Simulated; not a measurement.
# Magnetic state of hypothetical SrV2P2 from several starts, part 2 of 2

Does hypothetical SrV2P2 prefer parallel or opposed moments?

Plane-wave spin-polarised DFT; first run at PBE; each input names its own settings.

So far. Step 4 (Run 1 (ferro ++)): The run ends non-magnetic by the rule used here (no moment over 0.15 μB; the largest is 0.000).

**5. Run 2 (antiferro q=(0,1/2,0) +−+−)**

Level of this step: PBE; plane-wave spin-polarised DFT, collinear, default PAW files, self-consistent single point.

Wavevectors q are in fractions of the reciprocal vectors of the first cell as typed.

Now an order with opposed moments, at the same cutoff and smearing.

The cell is doubled to 10 atoms to hold this order.

input.yaml reads:

```yaml
crystal:
  lattice:
    - [-1.89367956, 1.89367956, 6.40382592]
    - [3.78735912, -3.78735912, 12.80765184]
    - [1.89367956, 1.89367956, -6.40382592]
  atoms:
    - { symbol: Sr, position: [0.0, 0.0, 0.0] }
    - { symbol: Sr, position: [0.0, 0.5, 0.0] }
    - { symbol: V, position: [0.75, 0.125, 0.5], spin: 1.5 }
    - { symbol: V, position: [0.75, 0.625, 0.5], spin: -1.5 }
    - { symbol: V, position: [0.25, 0.375, 0.5], spin: 1.5 }
    - { symbol: V, position: [0.25, 0.875, 0.5], spin: -1.5 }
    - { symbol: P, position: [0.63446927, 0.317234635, 0.0] }
    - { symbol: P, position: [0.63446927, 0.817234635, 0.0] }
    - { symbol: P, position: [0.36553073, 0.182765365, 0.0] }
    - { symbol: P, position: [0.36553073, 0.682765365, 0.0] }
magnetization:
  spin_polarized: true
kpoints:
  mp_grid: { grid: [14, 7, 14] }
hamiltonian:
  xc: pbe
scf:
  occupations: { method: fermi_dirac, width: 0.05 }
  lower_state_search: "off"
checkpoint:
  write: ground.run
  compress: false
  write_wavefunctions: false
  write_every: 100000
output:
  write_density: true
  write_potential: true
  elf: true
  volumetric_format: npy
```

On the command line:

```console
$ dft run input.yaml --threads 2 --pin off --max-ram 5120MiB --backend cpu --events-out ev --progress --plain --runs-dir out
```

Numbers of over 12 decimals in the logs are rounded to 6 here.

The log of the run:

```text
basis.fft_grid_basis auto: the FFT boxes are laid along the combinations [[1, 0, 0], [-1, 1, 0], [1, 0, 1]] of the cell's own vectors, 6.941, 10.274 and 3.787 Å long. The dense box has 48×72×27 points. Along the cell's own vectors, as sized, it would have 48×96×48, 2.37 times as many. Of the 4 symmetry operations that the crystal satisfies within crystal.symmetry.tolerance (time reversal apart; of a slab, those that  [...]
Engine: dft, aarch64-unknown-linux-gnu
Pseudopotentials: kind: paw
Pseudopotential: Sr, paw, valence charge 10, recommended cutoff 420 eV (normal), Sr.paw
Pseudopotential: V, paw, valence charge 13, recommended cutoff 420 eV (normal), V.paw
Pseudopotential: P, paw, valence charge 5, recommended cutoff 420 eV (normal), P.paw
Functional definition: PBE
  parameter kappa = 0.804
  parameter beta = 0.066725
  exchange = pbe_x(kappa = kappa, mu = beta*pi^2/3)
  correlation = pbe_c(beta = beta)
Crystal: 10 atoms, lattice volume = 183.714 Å³
Basis set: ecut = 420 eV, 3629 PW (Γ), FFT grids on a1, −a1+a2, a1+a3
Bands: 59, of which v1, the nominal top of the filled ones, is band 46 counted from 1 (45 counted from 0)
Symmetry: 4 space group operations
Space group: C2/m (ITA 12), of the structure as read, at distance tolerance 5.7e-5 Å
Magnetic group: BNS 12.63 (UNI 70), of the structure as read, at distance tolerance 5.7e-5 Å
k-points: 372 of 1372
Non-local potential: Sr, projectors of the file, l = 0: 3, l = 1: 2, l = 2: 2
Non-local potential: V, projectors of the file, l = 0: 3, l = 1: 2, l = 2: 3, l = 3: 1
Non-local potential: P, projectors of the file, l = 0: 2, l = 1: 2, l = 2: 2
PAW form: soft (Blöchl's): semilocal exchange-correlation on the pseudo side does not see the compensation charge
PAW one-centre angular grid: Sr, 110 points (default); XC on 64 Gauss nodes
PAW one-centre angular grid: V, 590 points (default); XC on 64 Gauss nodes
PAW one-centre angular grid: P, 110 points (default); XC on 64 Gauss nodes
Initial density: superposition of atomic densities (chi_scale 0.1, normalization cell, long waves kept (reshape's long-wave potential 0.05 eV rms))
Starting moments: Σ|m| = 6 μB on 4 of 10 sites
Starting magnetic order: antiferromagnet; a translation exchanges its spin sublattices: spin-degenerate at every k-point
Initial wavefunctions: pseudopotential atomic-orbital guess
Functional: x = pbe(κ = 0.804, μ = 0.219515), c = pbe(β = 0.066725)
SCF iter   1: F=—  HF=-21769.627390 eV  |F-HF|=—  |Δ(HF+E_count)|=         —  Δρ=4.35e-2 (↑4.35e-2 ↓4.35e-2)  dr2=3.50e0  dr2_m=2.31e0  M=0.000 μB ∫|m|=3.298 μB  β_m=0.30  ethr=3.10e-3  ⟨swp⟩=9.4  Hψ=107748  notcnv=0  defer=42
preconditioner: auto → Kerker (q_TF=auto, 2.431 Å⁻¹)  [metal: Δε(μ)=0.003 eV  Ē_g=8.752 eV  σ=0.050 eV  W_gap=0.01  n_scr=46 (ndim 8)  ℏωp=20.5 eV  f_vac=0.000  D(μ)=6.01/eV (n_scr^D=46)]
[...]
SCF iter   3: F=—  HF=-21769.279681 eV  |F-HF|=—  |Δ(HF+E_count)|=   3.87e-2  Δρ=2.33e-2 (↑2.33e-2 ↓2.33e-2)  dr2=9.34e-1  dr2_m=7.75e-1  M=0.000 μB ∫|m|=2.938 μB  β_m=0.30  ethr=1.72e-3  ⟨swp⟩=2.3  Hψ=24542  notcnv=0  defer=846
SCF iter   4: F=—  HF=-21769.218672 eV  |F-HF|=—  |Δ(HF+E_count)|=   6.10e-2  Δρ=1.78e-2 (↑1.78e-2 ↓1.78e-2)  dr2=4.19e-2  dr2_m=5.25e-1  M=0.000 μB ∫|m|=2.684 μB  β_m=0.30  ethr=1.02e-3  ⟨swp⟩=3.0  Hψ=37440  notcnv=0  defer=846
SCF iter   5: F=—  HF=-21769.287923 eV  |F-HF|=—  |Δ(HF+E_count)|=   6.93e-2  Δρ=1.50e-2 (↑1.50e-2 ↓1.50e-2)  dr2=2.46e-2  dr2_m=3.74e-1  M=0.000 μB ∫|m|=2.442 μB  β_m=0.30  ethr=4.55e-5  ⟨swp⟩=2.6  Hψ=29782  notcnv=0  defer=793
SCF iter   6: F=—  HF=-21769.338781 eV  |F-HF|=—  |Δ(HF+E_count)|=   5.09e-2  Δρ=1.25e-2 (↑1.25e-2 ↓1.25e-2)  dr2=5.60e-3  dr2_m=2.63e-1  M=0.000 μB ∫|m|=2.237 μB  β_m=0.30  ethr=2.67e-5  ⟨swp⟩=2.4  Hψ=38906  notcnv=0  defer=793
SCF iter   7: F=—  HF=-21769.372840 eV  |F-HF|=—  |Δ(HF+E_count)|=   3.41e-2  Δρ=1.08e-2 (↑1.08e-2 ↓1.08e-2)  dr2=3.10e-3  dr2_m=1.97e-1  M=0.000 μB ∫|m|=2.034 μB  β_m=0.30  ethr=6.09e-6  ⟨swp⟩=2.2  Hψ=41301  notcnv=0  defer=765
SCF iter   8: F=—  HF=-21769.398339 eV  |F-HF|=—  |Δ(HF+E_count)|=   2.55e-2  Δρ=9.22e-3 (↑9.22e-3 ↓9.22e-3)  dr2=5.43e-4  dr2_m=1.43e-1  M=0.000 μB ∫|m|=1.866 μB  β_m=0.30  ethr=3.37e-6  ⟨swp⟩=2.2  Hψ=41007  notcnv=0  defer=749
SCF iter   9: F=—  HF=-21769.417814 eV  |F-HF|=—  |Δ(HF+E_count)|=   1.95e-2  Δρ=8.02e-3 (↑8.02e-3 ↓8.02e-3)  dr2=1.41e-4  dr2_m=1.08e-1  M=0.000 μB ∫|m|=1.706 μB  β_m=0.30  ethr=5.90e-7  ⟨swp⟩=2.9  Hψ=39193  notcnv=0  defer=745
[...]
Mixer restart at iter 11: flushing history
spin-set hold released at iteration 11 (site moments contracting): the magnetisation degrees of freedom join the quasi-Newton model from the next iteration; the mixer history was flushed
[...]
SCF iter  14: F=—  HF=-21769.499640 eV  |F-HF|=—  |Δ(HF+E_count)|=   1.96e-2  Δρ=5.98e-4 (↑5.98e-4 ↓5.98e-4)  dr2=9.37e-4  dr2_m=4.33e-4  M=0.000 μB ∫|m|=0.209 μB  β_m=0.90  ethr=4.49e-8  ⟨swp⟩=5.2  Hψ=73579  notcnv=0  defer=752
SCF iter  15: F=—  HF=-21769.500681 eV  |F-HF|=—  |Δ(HF+E_count)|=   1.04e-3  Δρ=5.36e-4 (↑5.36e-4 ↓5.36e-4)  dr2=1.65e-3  dr2_m=2.07e-4  M=0.000 μB ∫|m|=0.135 μB  β_m=0.80  ethr=4.49e-8  ⟨swp⟩=3.7  Hψ=50291  notcnv=0  defer=674
SCF iter  16: F=—  HF=-21769.501116 eV  |F-HF|=—  |Δ(HF+E_count)|=   4.35e-4  Δρ=1.20e-4 (↑1.20e-4 ↓1.20e-4)  dr2=5.61e-5  dr2_m=1.40e-5  M=0.000 μB ∫|m|=0.023 μB  β_m=0.90  ethr=4.49e-8  ⟨swp⟩=3.3  Hψ=46693  notcnv=0  defer=666
SCF iter  17: F=—  HF=-21769.501158 eV  |F-HF|=—  |Δ(HF+E_count)|=   4.16e-5  Δρ=3.10e-5 (↑3.10e-5 ↓3.10e-5)  dr2=1.70e-6  dr2_m=1.28e-6  M=0.000 μB ∫|m|=0.005 μB  β_m=0.95  ethr=4.49e-8  ⟨swp⟩=2.3  Hψ=39487  notcnv=0  defer=659
SCF iter  18: F=—  HF=-21769.501160 eV  |F-HF|=—  |Δ(HF+E_count)|=   2.74e-6  Δρ=9.12e-6 (↑9.12e-6 ↓9.12e-6)  dr2=3.56e-8  dr2_m=1.18e-7  M=0.000 μB ∫|m|=0.002 μB  β_m=0.98  ethr=1.09e-10  ⟨swp⟩=12.6  Hψ=100198  notcnv=0
iter 19 did not close the SCF: its close was put off for a magnetic moment that had not settled (scf_convergence_deferred on its scf_iter line)
SCF iter  19: F=-21769.501161 eV  HF=-21769.501161 eV  |F-HF|=4.80e-9  |Δ(HF+E_count)|=   2.56e-7  Δρ=1.42e-6 (↑1.42e-6 ↓1.42e-6)  dr2=8.95e-9  dr2_m=1.52e-9  M=0.000 μB ∫|m|=0.000 μB  β_m=0.99  ethr=3.87e-11  ⟨swp⟩=3.4  Hψ=49340  notcnv=0
```

Run time: 5.8 min. Hardware: 2 threads of Arm Neoverse V1, shared host; peak memory 3.7 GiB.

Residual by cycle:

cycle, log10 residual and a bar from the least value:
```
        1        0.5 ##############################
        3        0.0 ############################
        4       -1.4 #######################
        6       -2.3 ####################
        8       -3.3 #################
        9       -3.9 ###############
       11       -4.0 ##############
       12       -4.1 ##############
       14       -3.0 ##################
       16       -4.3 #############
       17       -5.8 ########
       19       -8.0
```

The run was cut off at its time limit.

After 19 cycles the residual stands at 9.0e-9.

**6. Run 3 (antiferro q=(0,0,1/2) +−−+)**

The density is converged from the given moments; the state reached depends on that start.

This order needs a doubled cell of 10 atoms.

input.yaml, the sections that differ from step 5:

```yaml
crystal:
  lattice:
    - [-1.89367956, 1.89367956, 6.40382592]
    - [1.89367956, -1.89367956, 6.40382592]
    - [3.78735912, 3.78735912, -12.80765184]
  atoms:
    - { symbol: Sr, position: [0.0, 0.0, 0.0] }
    - { symbol: Sr, position: [0.0, 0.0, 0.5] }
    - { symbol: V, position: [0.75, 0.25, 0.25], spin: 1.5 }
    - { symbol: V, position: [0.75, 0.25, 0.75], spin: -1.5 }
    - { symbol: V, position: [0.25, 0.75, 0.25], spin: -1.5 }
    - { symbol: V, position: [0.25, 0.75, 0.75], spin: 1.5 }
    - { symbol: P, position: [0.63446927, 0.63446927, 0.0] }
    - { symbol: P, position: [0.63446927, 0.63446927, 0.5] }
    - { symbol: P, position: [0.36553073, 0.36553073, 0.0] }
    - { symbol: P, position: [0.36553073, 0.36553073, 0.5] }
kpoints:
  mp_grid: { grid: [14, 14, 7] }
# magnetization, hamiltonian, scf, checkpoint: as in step 5
# output: removed
```

The log of the run:

```text
[...]
Crystal: 10 atoms, lattice volume = 183.714 Å³
Basis set: ecut = 420 eV, 3601 PW (Γ), FFT grids on a1+a2+a3, a2, −a1+a2
Bands: 59, of which v1, the nominal top of the filled ones, is band 46 counted from 1 (45 counted from 0)
Symmetry: 8 space group operations
[...]
k-points: 228 of 1372
[...]
Starting moments: Σ|m| = 6 μB on 4 of 10 sites
[...]
Free energy (F): -21769.501137 eV
[...]
Internal energy: -21769.451819 eV  (E = F + TS)
E sigma→0 (E₀):  -21769.476478 eV
Entropy (-TS):   -0.049319 eV (-4.932 meV/atom)
Fermi energy:    11.432833 eV
[...]
[key lines of the parts left out:]
SCF converged after 23 iterations
Magnetization: 0.0000 μB (46.0000 up, 46.0000 down)
```

Wall time 4.5 min (2 threads); peak memory 2.5 GiB; 8.7 min of CPU time.

The site moment vanishes on all atoms.

The run ends non-magnetic by the rule used here (no moment over 0.15 μB; the largest is 0.000).

**7. Start 4: antiferro q=(0,0,1/2) +−+−**

The cell is doubled to 10 atoms to hold this order.

input.yaml: that of step 6 with these lines changed.

```diff
@@ -10,4 +10,4 @@
     - { symbol: V, position: [0.75, 0.25, 0.75], spin: -1.5 }
-    - { symbol: V, position: [0.25, 0.75, 0.25], spin: -1.5 }
-    - { symbol: V, position: [0.25, 0.75, 0.75], spin: 1.5 }
+    - { symbol: V, position: [0.25, 0.75, 0.25], spin: 1.5 }
+    - { symbol: V, position: [0.25, 0.75, 0.75], spin: -1.5 }
     - { symbol: P, position: [0.63446927, 0.63446927, 0.0] }
```

The log of the run:

```text
[...]
Crystal: 10 atoms, lattice volume = 183.714 Å³
Basis set: ecut = 420 eV, 3601 PW (Γ), FFT grids on a1+a2+a3, a2, −a1+a2
Bands: 59, of which v1, the nominal top of the filled ones, is band 46 counted from 1 (45 counted from 0)
Symmetry: 8 space group operations
[...]
k-points: 228 of 1372
[...]
Starting moments: Σ|m| = 6 μB on 4 of 10 sites
[...]
Free energy (F): -21769.501137 eV
[...]
Internal energy: -21769.451819 eV  (E = F + TS)
E sigma→0 (E₀):  -21769.476478 eV
Entropy (-TS):   -0.049319 eV (-4.932 meV/atom)
Fermi energy:    11.432834 eV
[...]
[key lines of the parts left out:]
SCF converged after 23 iterations
Magnetization: 0.0000 μB (46.0000 up, 46.0000 down)
```

Run time: 4.5 min. Hardware: 2 threads; peak memory 2.4 GiB.

The run ends non-magnetic by the rule used here (no moment over 0.15 μB; the largest is 0.000).

**8. Results**

```
lowest state found        : non-magnetic
starts that kept a moment : 0 of 3
```

**Reading.** None of the 3 starts keeps a moment, so these runs find no magnetism at this level; orders in larger cells may still exist. The runs' energies spread over 0.0047 meV an atom. Not in the ranking, since the run did not finish: «antiferro q=(0,1/2,0) +−+−». Over both relaxations the volume changed by -19.4 %. The shortest V–V distance went from 2.95 to 2.68 Å.

What this leaves open: Only free energies at a smearing of 0.05 eV are compared; with states at the Fermi level the differences shift at zero width. Only the starts of this study were tried; further patterns, canted and longer-period orders are not in the ranking. The program's own search for lower states was off in the run that this rests on. The compound is invented; its stability against other structures was not tested.

[Logs and program files are shortened in this print: banners, set-up blocks, solver, clock and traceback lines can be left out without a mark of their own.]

[Logs are printed without paths, hosts, clocks, repeated set-up lines and the standing remarks that a program may print on its own settings, such as how far it seeks lower states.]

[Hosts, paths, dates, database ids (printed as entryN), source tags and the programs' standing remarks are cut or masked in the printed files.]

[Where a cell is said to come from a database of computed structures, the database is the Materials Project.]
